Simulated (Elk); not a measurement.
# MgTe (Fm-3m): optical spectra by all-electron TDDFT kernels and BSE, part 2 of 2

Wanted: ε₂ and ε(0) of MgTe (Fm-3m) at five levels, with cost.

Elk 11.2.3 (patched build); LDA with a scissors shift, linear response and BSE, all-electron APW+lo. Known limits of the many-body steps: not at the basis limit; coarse k mesh; bindings not settled in the k mesh.

So far. Step 8 (Adiabatic LDA kernel): ε(0) = 9.26, tallest peak 35.5 at 4.70 eV. Step 10 (BSE): ε(0) = 10.83, tallest peak 40.8 at 4.20 eV; lowest state 2.934 eV.

## Step 11: BSE, triplet (no exchange term)

Level of this step: Bethe-Salpeter equation on LDA with a scissors shift, all-electron APW+lo (Elk).

The input, elk.in:

```
tasks
  185
  186
  187

xctype
  3

rgkmax
  8.5

gmaxvr
  18.0

lmaxapw
  10

lmaxo
  8

nxlo
  2

lorbcnd
  .true.

autolinengy
  .true.

tshift
  .false.

ngridk
  4 4 4

vkloff
  0.05 0.15 0.25

nempty
  10

swidth
  0.00551

scissor
  0.03520

gmaxrf
  2.5

wplot
  239 100 0
  0.0 0.4396

optcomp
  1 1
  2 2
  3 3

nvbse
  3

ncbse
  3

hxbse
  .false.

sppath
  './'

avec
  -0.0000000000 5.6170128999 5.6170128999
  5.6170128999 0.0000000000 5.6170128999
  5.6170128999 5.6170128999 0.0000000000

atoms
  2
  'Mg.in'
  1
  0.0000000000 0.0000000000 0.0000000000
  'Te.in'
  1
  0.5000000000 0.5000000000 0.5000000000
```

The run is started by

```
OMP_NUM_THREADS=4 elk > log
```

Numbers of over 12 decimals in the logs are rounded to 6 here.

What it wrote:

```text
┌─────────────────────────────────┐
│ Elk code version 11.2.3 started │
└─────────────────────────────────┘

┌────────────────────┐
│ Current task : 185 │
└────────────────────┘

Info(writehmlbse): setting up BSE Hamiltonian matrix
Info(hmldbse): 1 of 64 k-points
Info(hmldbse): 2 of 64 k-points
[... further progress lines ...]

Info(writehmlbse): BSE Hamiltonian matrix written to HMLBSE.OUT

┌────────────────────┐
│ Current task : 186 │
└────────────────────┘
Info(writeevbse): diagonalising the BSE Hamiltonian matrix

Info(writeevbse):
 BSE eigenvectors and eigenvalues written to EVBSE.OUT
 BSE eigenvalues written to EIGVAL_BSE.OUT

┌────────────────────┐
│ Current task : 187 │
└────────────────────┘

Info(dielectric_bse):
 dielectric tensor written to EPSILON_BSE_ij.OUT
 for components
  i = 1, j = 1
  i = 2, j = 2
  i = 3, j = 3

┌──────────────────┐
│ Elk code stopped │
└──────────────────┘
```

It took 29 s on 4 threads of Arm Neoverse V2, shared host; peak memory 0.16 GiB.

The lowest triplet lies at 2.899 eV; without spin-orbit coupling triplets are dark, so no spectrum is read.

## Step 12: BSE, no direct term

elk.in: that of step 11 with these lines changed.

```diff
@@ -65,3 +65,3 @@
 
-hxbse
+hdbse
   .false.
```

The run is started by

```
OMP_NUM_THREADS=4 elk > log
```

What it wrote:

```text
┌─────────────────────────────────┐
│ Elk code version 11.2.3 started │
└─────────────────────────────────┘

┌────────────────────┐
│ Current task : 185 │
└────────────────────┘

Info(writehmlbse): setting up BSE Hamiltonian matrix
Info(hmlxbse): 1 of 64 k-points
Info(hmlxbse): 2 of 64 k-points
[... further progress lines ...]

Info(writehmlbse): BSE Hamiltonian matrix written to HMLBSE.OUT

┌────────────────────┐
│ Current task : 186 │
└────────────────────┘
Info(writeevbse): diagonalising the BSE Hamiltonian matrix

Info(writeevbse):
 BSE eigenvectors and eigenvalues written to EVBSE.OUT
 BSE eigenvalues written to EIGVAL_BSE.OUT

┌────────────────────┐
│ Current task : 187 │
└────────────────────┘

Info(dielectric_bse):
 dielectric tensor written to EPSILON_BSE_ij.OUT
 for components
  i = 1, j = 1
  i = 2, j = 2
  i = 3, j = 3

┌──────────────────┐
│ Elk code stopped │
└──────────────────┘
```

Elapsed: 9.9 s, on 4 threads; peak memory 0.16 GiB.

ε(0) = 9.04, tallest peak 34.1 at 4.75 eV; lowest state 3.211 eV.

## Step 13: BSE, fewer transitions

elk.in: that of step 12 with these lines changed.

```diff
@@ -60,9 +60,6 @@
 nvbse
-  3
+  2
 
 ncbse
-  3
-
-hdbse
-  .false.
+  2
```

The run is started by

```
OMP_NUM_THREADS=4 elk > log
```

What it wrote:

```text
┌─────────────────────────────────┐
│ Elk code version 11.2.3 started │
└─────────────────────────────────┘

┌────────────────────┐
│ Current task : 185 │
└────────────────────┘

Info(writehmlbse): setting up BSE Hamiltonian matrix
Info(hmlxbse): 1 of 64 k-points
Info(hmlxbse): 3 of 64 k-points
[... further progress lines ...]

Info(writehmlbse): BSE Hamiltonian matrix written to HMLBSE.OUT

┌────────────────────┐
│ Current task : 186 │
└────────────────────┘
Info(writeevbse): diagonalising the BSE Hamiltonian matrix

Info(writeevbse):
 BSE eigenvectors and eigenvalues written to EVBSE.OUT
 BSE eigenvalues written to EIGVAL_BSE.OUT

┌────────────────────┐
│ Current task : 187 │
└────────────────────┘

Info(dielectric_bse):
 dielectric tensor written to EPSILON_BSE_ij.OUT
 for components
  i = 1, j = 1
  i = 2, j = 2
  i = 3, j = 3

┌──────────────────┐
│ Elk code stopped │
└──────────────────┘
```

Elapsed: 27 s, on 4 threads; peak memory 0.15 GiB; 2 min of CPU time.

ε(0) = 9.93, tallest peak 41.0 at 4.20 eV; lowest state 2.936 eV.

## Step 14: BSE, beyond Tamm-Dancoff

elk.in: that of step 13 with these lines changed.

```diff
@@ -60,6 +60,9 @@
 nvbse
-  2
+  3
 
 ncbse
-  2
+  3
+
+bsefull
+  .true.
```

The run is started by

```
OMP_NUM_THREADS=4 elk > log
```

What it wrote:

```text
┌─────────────────────────────────┐
│ Elk code version 11.2.3 started │
└─────────────────────────────────┘

┌────────────────────┐
│ Current task : 185 │
└────────────────────┘

Info(writehmlbse): setting up BSE Hamiltonian matrix
Info(hmlxbse): 1 of 64 k-points
Info(hmlxbse): 2 of 64 k-points
[... further progress lines ...]

Info(writehmlbse): BSE Hamiltonian matrix written to HMLBSE.OUT

┌────────────────────┐
│ Current task : 186 │
└────────────────────┘
Info(writeevbse): diagonalising the BSE Hamiltonian matrix

Info(writeevbse):
 BSE eigenvectors and eigenvalues written to EVBSE.OUT
 BSE eigenvalues written to EIGVAL_BSE.OUT

┌────────────────────┐
│ Current task : 187 │
└────────────────────┘

Info(dielectric_bse):
 dielectric tensor written to EPSILON_BSE_ij.OUT
 for components
  i = 1, j = 1
  i = 2, j = 2
  i = 3, j = 3

┌──────────────────┐
│ Elk code stopped │
└──────────────────┘
```

The job ended after 64 s (4 threads; peak memory 0.18 GiB).

ε(0) = 10.88, tallest peak 40.9 at 4.20 eV; lowest state 2.933 eV.

## Step 15: BSE, more valence bands than there are

elk.in: that of step 14 with these lines changed.

```diff
@@ -60,3 +60,3 @@
 nvbse
-  3
+  200
 
@@ -64,5 +64,2 @@
   3
-
-bsefull
-  .true.
```

The run is started by

```
OMP_NUM_THREADS=4 elk > log
```

What it wrote:

```text
┌─────────────────────────────────┐
│ Elk code version 11.2.3 started │
└─────────────────────────────────┘

┌────────────────────┐
│ Current task : 185 │
└────────────────────┘

Error(genidxbse): not enough valence states, reduce nvbse
```

Elapsed: 0.42 s, on 4 threads; peak memory 0.11 GiB.

The run stopped with an error after 0.42 s.

The program's words: Error(genidxbse): not enough valence states, reduce nvbse

The fault put into this input: more valence bands than there are.

## Step 16: The spectra together

All on the shifted 4×4×4 mesh, broadened by 0.15 eV. Times are wall times on 4 threads of Arm Neoverse V2, shared host, good to a factor of about two. BSE times leave out the screening step.

| level | ε(0) | tallest peak (eV) | height | lowest state (eV) | binding (eV) | time |
| --- | --- | --- | --- | --- | --- | --- |
| independent particles | 10.15 | 4.65 | 38.8 | - | - | 1.6 s |
| RPA with local fields | 9.06 | 4.70 | 35.1 | - | - | 4.4 s |
| bootstrap kernel | 9.77 | 4.55 | 37.8 | - | - | 4.4 s |
| adiabatic LDA kernel | 9.26 | 4.70 | 35.5 | - | - | 6.1 s |
| BSE | 10.83 | 4.20 | 40.8 | 2.934 | 0.268 | 38 s |
| BSE, triplet (no exchange term) | - | - | - | 2.899 | 0.302 | 29 s |
| BSE, no direct term | 9.04 | 4.75 | 34.1 | 3.211 | -0.010 | 9.9 s |
| BSE, fewer transitions | 9.93 | 4.20 | 41.0 | 2.936 | 0.265 | 27 s |
| BSE, beyond Tamm-Dancoff | 10.88 | 4.20 | 40.9 | 2.933 | 0.268 | 64 s |

## Step 17: Outcome

| Quantity | Value |
| --- | --- |
| LDA gap | 0.35 eV |
| TB09 gap | 1.23 eV (loop not fully converged; the shift rests on it) |
| lowest exciton, BSE | 2.93 eV (not settled in the k mesh) |
| kernel nearest to BSE | bootstrap kernel |

Judged by the weight under ε₂ up to 1 eV above the direct gap, bootstrap kernel comes nearest to BSE (49 % of it); the others hold 42 % (independent particles), 37 % (adiabatic LDA kernel) and 36 % (RPA with local fields). BSE puts the lowest exciton at 2.93 eV, 0.27 eV under the least direct gap on this mesh; one mesh cell's Coulomb term is 0.30 eV, so the binding is not shown settled. Local fields lower ε(0) from 10.15 to 9.06. BSE gives 10.83 from its narrow window of bands, against 9.04 without the direct term. No kernel puts its tallest peak under the direct gap; smaller peaks under it are not judged by this test. The variant «triplet (no exchange term)» moves the lowest state by −0.034 eV. The variant «no direct term» moves the lowest state by +0.278 eV. The variant «fewer transitions» moves the lowest state by +0.002 eV. The variant «beyond Tamm-Dancoff» moves the lowest state by under 1 meV. The mesh is coarse, so peak shapes are jagged and only trends between levels carry over. The shifted mesh breaks the symmetry, so axes that should agree can differ.

[Paths, hosts, dates, memory and timing lines, banners, echoed tables and standing remarks are left out of the program output.]

[Logs are printed without paths, hosts, clocks, repeated set-up lines and the standing remarks that a program may print on its own settings, such as how far it seeks lower states.]

[Runs of the session that timed out or met a known fault of the program may be left out.]

[Hosts, paths, dates, database ids (printed as entryN), source tags and the programs' standing remarks are cut or masked in the printed files.]
